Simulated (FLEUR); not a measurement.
**Magnetic state of CrI2 monolayer from several starts**

A self-consistent run ends on one state, which hangs on the start. Several orders of CrI2 monolayer are started in FLEUR and their energies compared.

Method: LDA (VWN) with U = 3.5 eV on Cr d; all-electron FLAPW film, Dirac cores, scalar-relativistic bands, in FLEUR MaX-R8.1.

### 1. The structure

The cell holds 3 atoms: 1 Cr and 2 I. Its edges and angles: a = 4.101 Å, b = 4.101 Å, c = 18.259 Å, α = 90.0°, β = 90.0°, γ = 120.0°. It derives from CrI2. One layer cut from the bulk crystal, unrelaxed. Vacuum lies along c.

### 2. Start 1: ferro +

The parallel start comes first: it shows whether parallel moments hold. A Hubbard U acts on the open shell, since semilocal functionals spread its electrons too much.

inpgen writes inp.xml from crystal.txt; cutoffs, mixing, functional, smearing and local orbitals are then set in the file. The k list default-1 (kpts.xml, not shown) is a Γ-centred 6×6×1 mesh; where the ranks do not divide the number of points, some are split in two of half the weight.

inp.xml

```
<?xml version="1.0" encoding="UTF-8" standalone="no"?>
<fleurInput fleurInputVersion="0.39">
   <comment>
      CrI2
   </comment>
   <calculationSetup>
      <cutoffs Kmax="3.6" Gmax="10.8" GmaxXC="10.8" numbands="0"/>
      <scfLoop itmax="130" minDistance="0.0001" maxIterBroyd="25" imix="Anderson" alpha="0.03" precondParam="0.0" spinf="2.0" sdNocoIR="T"/>
      <coreElectrons ctail="T" frcor="F" kcrel="0" coretail_lmax="0"/>
      <xcFunctional name="vwn" relativisticCorrections="F"/>
      <magnetism jspins="2"/>
      <soc l_soc="F" theta="0.0" phi="0.0" spav="F"/>
      <expertModes spex="0" secvar="F"/>
      <geometryOptimization l_f="F" forcealpha="1.0" forcemix="BFGS" epsdisp="0.00001" epsforce="0.00001"/>
      <ldaU l_linMix="F" mixParam="0.05" spinf="1.0"/>
   </calculationSetup>
   <cell>
      <bzIntegration valenceElectrons="48.0" mode="hist" fermiSmearingEnergy="0.00183747">
         <kPointListSelection listName="default-1"/>
         <xi:include xmlns:xi="http://www.w3.org/2001/XInclude" href="kpts.xml"> </xi:include>
      </bzIntegration>
      <xi:include xmlns:xi="http://www.w3.org/2001/XInclude" href="sym.xml"> </xi:include>
      <filmLattice scale="1.0" dVac="12.12" dTilda="14.62">
         <bravaisMatrixFilm>
            <row-1>    7.7501291649270101     0.0000001158969032</row-1>
            <row-2>   -3.8750646828363089     6.7118086814827151</row-2>
         </bravaisMatrixFilm>
         <vacuumEnergyParameters vacuum="1" spinUp="-.25" spinDown="-.25"/>
         <vacuumEnergyParameters vacuum="2" spinUp="-.25" spinDown="-.25"/>
      </filmLattice>
   </cell>
   <atomSpecies>
      <species name="Chromium (3.000" element="Cr" atomicNumber="24">
         <mtSphere radius="2.58" gridPoints="853" logIncrement="0.014"/>
         <atomicCutoffs lmax="10" lnonsphr="8"/>
         <electronConfig flipSpins="F">
            <coreConfig>(1s1/2) (2s1/2) (2p1/2) (2p3/2)</coreConfig>
            <valenceConfig>(3s1/2) (3p1/2) (3p3/2) (4s1/2) (3d3/2) (3d5/2)</valenceConfig>
            <stateOccupation state="(4s1/2)" spinUp="0.5" spinDown="0.5"/>
            <stateOccupation state="(3d3/2)" spinUp="1.0" spinDown="1.0"/>
            <stateOccupation state="(3d5/2)" spinUp="3.0" spinDown="0.0"/>
         </electronConfig>
         <energyParameters s="4" p="4" d="3" f="4"/>
         <ldaU l="2" U="3.5" J="0.0" l_amf="F"/>
         <lo type="SCLO" l="0" n="3" eDeriv="0"/>
         <lo type="SCLO" l="1" n="3" eDeriv="0"/>
      </species>
      <species name="Iodine (I)" element="I" atomicNumber="53">
         <mtSphere radius="2.58" gridPoints="853" logIncrement="0.015"/>
         <atomicCutoffs lmax="10" lnonsphr="8"/>
         <electronConfig flipSpins="F">
            <coreConfig>(1s1/2) (2s1/2) (2p1/2) (2p3/2) (3s1/2) (3p1/2) (3p3/2) (4s1/2) (3d3/2) (3d5/2) (4p1/2) (4p3/2)</coreConfig>
            <valenceConfig>(5s1/2) (4d3/2) (4d5/2) (5p1/2) (5p3/2)</valenceConfig>
            <stateOccupation state="(5p1/2)" spinUp="0.833333" spinDown="0.833333"/>
            <stateOccupation state="(5p3/2)" spinUp="1.666667" spinDown="1.666667"/>
         </electronConfig>
         <energyParameters s="5" p="5" d="5" f="4"/>
         <lo type="SCLO" l="2" n="4" eDeriv="0"/>
      </species>
   </atomSpecies>
   <atomGroups>
      <atomGroup species="Chromium (3.000">
         <filmPos label="                   1">-1.000/3.000 1.000/3.000 .0100407462</filmPos>
         <force calculate="T" relaxXYZ="TTT"/>
      </atomGroup>
      <atomGroup species="Iodine (I)">
         <filmPos label="                   2">.0000000000 .0000000000 -3.0791966784</filmPos>
         <force calculate="T" relaxXYZ="TTT"/>
      </atomGroup>
      <atomGroup species="Iodine (I)">
         <filmPos label="                   3">1.000/3.000 -1.000/3.000 3.0791966784</filmPos>
         <force calculate="T" relaxXYZ="TTT"/>
      </atomGroup>
   </atomGroups>
   <output dos="F" band="F" slice="F">
      <bandDOS minEnergy="-.5*Htr" maxEnergy="0.5*Htr" sigma="0.015" storeEVData="T"/>
      <plotting iplot="0" polar="F">
         <plot TwoD="T" vec1="  1.0  0.0  0.0" vec2="  0.0  1.0  0.0" vec3="  0.0  0.0  1.0" zero="  0.0  0.0 -0.5" file="plot"/>
      </plotting>
      <moessbauerParams electricFieldGradient="F" isomerShift="F" coreHyperfine="F" valenceHyperfine="F"/>
   </output>
</fleurInput>
```

crystal.txt

```
CrI2
&input film=T cartesian=F /
4.10119173569  0.00000006133  0.00000000000
-2.05059592096  3.55173619823  0.00000000000
0.00000000000  0.00000000000  1.00000000000
1.8897261246
1.0 1.0 1.0

3
24 0.66666666667  0.33333333333  0.01004074622 : 3.000
53 0.00000000000  0.00000000000  -3.07919667837
53 0.33333333333  0.66666666667  3.07919667837

&kpt div1=6 div2=6 div3=1 gamma=T /
```

Command:

```sh
> OMP_NUM_THREADS=1 inpgen -f crystal.txt > inpgen.log  # inp.xml is then edited as shown
> OMP_NUM_THREADS=4 fleur_MPI > fleur.log
```

What it wrote:

```text
Welcome to FLEUR        (www.flapw.de)
      MaX-Release 8.1          (www.max-centre.eu)

 ========== k-point set info ==========
 Selected k-point list: default-1
 k-point list type: mesh
 6 x 6 x 1
 Number of k points: 7

 ------------Calculation Setup---------------------------
 Number of MPI-tasks      :            1
 Number of PE/node        :            1
 Number of OMP-threads    :            4
 Most efficient MPI parallelization for:
           1           7
 Additional eigenvalue parallelization possible
 Number of basis functions:          653
 Approximate size of matrices (H+S) per k-point:         0.013 GB
 --------------------------------------------------------
 no density matrix found ... skipping LDA+U
 Reset of history
 Iteration:     1   Distance:       9.82293588 me/bohr^3
 Iteration:     2   Distance:       8.85706794 me/bohr^3
 Iteration:     3   Distance:       9.02067988 me/bohr^3
 Iteration:     4   Distance:       9.12196100 me/bohr^3
 Iteration:     5   Distance:       4.47606685 me/bohr^3
 Iteration:     6   Distance:       1.91558341 me/bohr^3
 Iteration:     7   Distance:       1.88608660 me/bohr^3
 Iteration:     8   Distance:       1.01207019 me/bohr^3
 Iteration:     9   Distance:       0.50257830 me/bohr^3
 Iteration:    10   Distance:       0.21576774 me/bohr^3
 Iteration:    11   Distance:       0.30481075 me/bohr^3
 Iteration:    12   Distance:       0.15866866 me/bohr^3
 Iteration:    13   Distance:       0.04011446 me/bohr^3
 Iteration:    14   Distance:       0.03808694 me/bohr^3
 Iteration:    15   Distance:       0.00718148 me/bohr^3
 Iteration:    16   Distance:       0.00566593 me/bohr^3
 Iteration:    17   Distance:       0.00298746 me/bohr^3
 Iteration:    18   Distance:       0.00262516 me/bohr^3
 Iteration:    19   Distance:       0.00066099 me/bohr^3
 Iteration:    20   Distance:       0.00060103 me/bohr^3
 Iteration:    21   Distance:       0.00025585 me/bohr^3
 Iteration:    22   Distance:       0.00010727 me/bohr^3
 Iteration:    23   Distance:       0.00010396 me/bohr^3
 Iteration:    24   Distance:       0.00004904 me/bohr^3

 ********************************************************************
 Run finished successfully
 Stop message:
   all done
 ********************************************************************

--- out.xml (last complete iteration) ---
<iteration numberForCurrentRun="   24" overallNumber="   24">
         [... left out ...]
         <bandgap value="0.1579002963" units="eV"/>
         <sumValenceSingleParticleEnergies value="-59.9827849019" units="Htr"/>
         <FermiEnergy value="-0.1863733050" units="Htr"/>
         <valenceDensity>
            <mtCharges spin="1">
               <mtCharge atomType="1" total="8.3946366" s="1.1518129" p="3.1472538" d="4.0799256" f="0.0131204"/>
               <mtCharge atomType="2" total="7.3937039" s="0.8240806" p="1.5476092" d="5.0148871" f="0.0057254"/>
               <mtCharge atomType="3" total="7.3954087" s="0.8240096" p="1.5488652" d="5.0152385" f="0.0058536"/>
            </mtCharges>
            <mtCharges spin="2">
               <mtCharge atomType="1" total="4.4287605" s="1.1108289" p="3.1149718" d="0.1881737" f="0.0120256"/>
               <mtCharge atomType="2" total="7.4976082" s="0.8213222" p="1.6738729" d="5.0009550" f="0.0012215"/>
               <mtCharge atomType="3" total="7.4980208" s="0.8212349" p="1.6743115" d="5.0010004" f="0.0012324"/>
            </mtCharges>
            <spinDependentCharge spin="1" total="26.0000002" interstitial="2.6901704" mtSpheres="23.1837492" vacuum1="0.0631131" vacuum2="0.0629676"/>
            <spinDependentCharge spin="2" total="22.0000002" interstitial="2.4521188" mtSpheres="19.4243896" vacuum1="0.0617541" vacuum2="0.0617378"/>
            <totalCharge value="48.0000004470"/>
         </valenceDensity>
         [... left out ...]
         <allElectronCharges>
            <spinDependentCharge spin="1" total="67.0000002" interstitial="2.6903980" mtSpheres="64.1835210" vacuum1="0.0631134" vacuum2="0.0629678"/>
            <spinDependentCharge spin="2" total="63.0000002" interstitial="2.4523470" mtSpheres="60.4241608" vacuum1="0.0617544" vacuum2="0.0617381"/>
            <totalCharge value="130.0000004288"/>
         </allElectronCharges>
         <magneticMomentsInMTSpheres units="muBohr">
            <globalMagMoment atomType="1" vec="0.00000   0.00000   3.96588"/>
            <localMagMoment atomType="1" vec="0.00000   0.00000   3.96588"/>
            <globalMagMoment atomType="2" vec="0.00000   0.00000  -0.10390"/>
            <localMagMoment atomType="2" vec="0.00000   0.00000  -0.10390"/>
            <globalMagMoment atomType="3" vec="0.00000   0.00000  -0.10261"/>
            <localMagMoment atomType="3" vec="0.00000   0.00000  -0.10261"/>
         </magneticMomentsInMTSpheres>
         <moessbauerParams unitsHFF="kG" unitsIS="e/bohr^3" unitsEFG="Htr/bohr^2">
         </moessbauerParams>
         <totalEnergy value="   -15275.4710001715" units="Htr">
            <sumOfEigenvalues value="    -9326.5343272702">
               <coreElectrons value="-9266.5515423683"/>
               <valenceElectrons value="-59.9827849019"/>
            </sumOfEigenvalues>
            <densityCoulombPotentialIntegral value="-24933.8250938285"/>
            <densityEffectivePotentialIntegral value="-25462.2757288521"/>
            <chargeDenXCDenIntegral value="-398.5365447432"/>
            <FockExchangeEnergyValence value="0.0000000000"/>
            <FockExchangeEnergyCore value="0.0000000000"/>
            <atomTypeDependentContributions atomType="1">
               <electronNucleiInteractionDifferentMTs value="1249.1139572640"/>
               <MadelungTerm value="-3.3363326797"/>
            </atomTypeDependentContributions>
            <atomTypeDependentContributions atomType="2">
               <electronNucleiInteractionDifferentMTs value="8630.2225934383"/>
               <MadelungTerm value="-16.5508405443"/>
            </atomTypeDependentContributions>
            <atomTypeDependentContributions atomType="3">
               <electronNucleiInteractionDifferentMTs value="8630.2508116292"/>
               <MadelungTerm value="-16.5080358378"/>
            </atomTypeDependentContributions>
            <dftUCorrection value="-0.2192612974"/>
            <tkbTimesEntropy value="0.0008244600"/>
            <freeEnergy value="-15275.4718246315"/>
            <extrapolationTo0K value="-15275.4714124015"/>
         </totalEnergy>
         <ldaUDensityMatrix>
            <densityMatrixFor spin="1" atomType="1" uIndex="1" l="2" U="3.50000000" J="0.00000000">
               (+0.83372,+0.00000) (+0.00000,+0.00000) (+0.00000,+0.00000) (+0.00020,+0.11137) (+0.00000,+0.00000)
               (+0.00000,+0.00000) (+0.75005,+0.00000) (+0.00000,+0.00000) (+0.00000,+0.00000) (+0.00020,-0.11137)
               (+0.00000,+0.00000) (+0.00000,+0.00000) (+0.91240,+0.00000) (+0.00000,+0.00000) (+0.00000,+0.00000)
               (+0.00020,-0.11137) (+0.00000,+0.00000) (+0.00000,+0.00000) (+0.75005,+0.00000) (+0.00000,+0.00000)
               (+0.00000,+0.00000) (+0.00020,+0.11137) (+0.00000,+0.00000) (+0.00000,+0.00000) (+0.83372,+0.00000)
            </densityMatrixFor>
            <densityMatrixFor spin="2" atomType="1" uIndex="1" l="2" U="3.50000000" J="0.00000000">
               (+0.03412,+0.00000) (+0.00000,+0.00000) (+0.00000,+0.00000) (-0.00001,-0.03030) (+0.00000,+0.00000)
               (+0.00000,+0.00000) (+0.05407,+0.00000) (+0.00000,+0.00000) (+0.00000,+0.00000) (-0.00001,+0.03030)
               (+0.00000,+0.00000) (+0.00000,+0.00000) (+0.01179,+0.00000) (+0.00000,+0.00000) (+0.00000,+0.00000)
               (-0.00001,+0.03030) (+0.00000,+0.00000) (+0.00000,+0.00000) (+0.05407,+0.00000) (+0.00000,+0.00000)
               (+0.00000,+0.00000) (-0.00001,-0.03030) (+0.00000,+0.00000) (+0.00000,+0.00000) (+0.03412,+0.00000)
            </densityMatrixFor>
         </ldaUDensityMatrix>
         <ldaUDensityMatrixConvergence>
            <distance spin="1" distance="0.000007"/>
            <distance spin="2" distance="0.000002"/>
         </ldaUDensityMatrixConvergence>
         <densityConvergence units="me/bohr^3">
            <chargeDensity spin="1" distance="0.0000385011"/>
            <chargeDensity spin="2" distance="0.0000126509"/>
            <overallChargeDensity distance="0.0000296678"/>
            <spinDensity distance="0.0000490365"/>
         </densityConvergence>
      </iteration>
```

Run time: 2.3 min. Hardware: 1 MPI rank of Arm Neoverse V1, shared host; peak memory 0.31 GiB.

Spin moment in the muffin-tin sphere by atom:

```csv
atom,spin moment in the muffin-tin sphere (μB)
Cr1,3.97
I2,-0.10
I3,-0.10
```

Read from the output:

| Property | Result |
| --- | --- |
| free energy | -415666.7639 eV |
| program's band gap on this mesh (in a metal only a level spacing) | 0.1579 eV |
| magnetization | 4 μB |
| final state | ferromagnetic, with opposed induced moments |

After 24 cycles the largest moment stands at 3.97 μB.

[end of part 1 of 3]

[Logs and program files are shortened in this print: banners, set-up blocks, solver, clock and traceback lines can be left out without a mark of their own.]

[Logs are printed without paths, hosts, clocks, repeated set-up lines and the standing remarks that a program may print on its own settings, such as how far it seeks lower states.]

[Hosts, paths, dates, database ids (printed as entryN), source tags and the programs' standing remarks are cut or masked in the printed files.]

[Where a cell is said to come from a database of computed structures, the database is the Materials Project.]
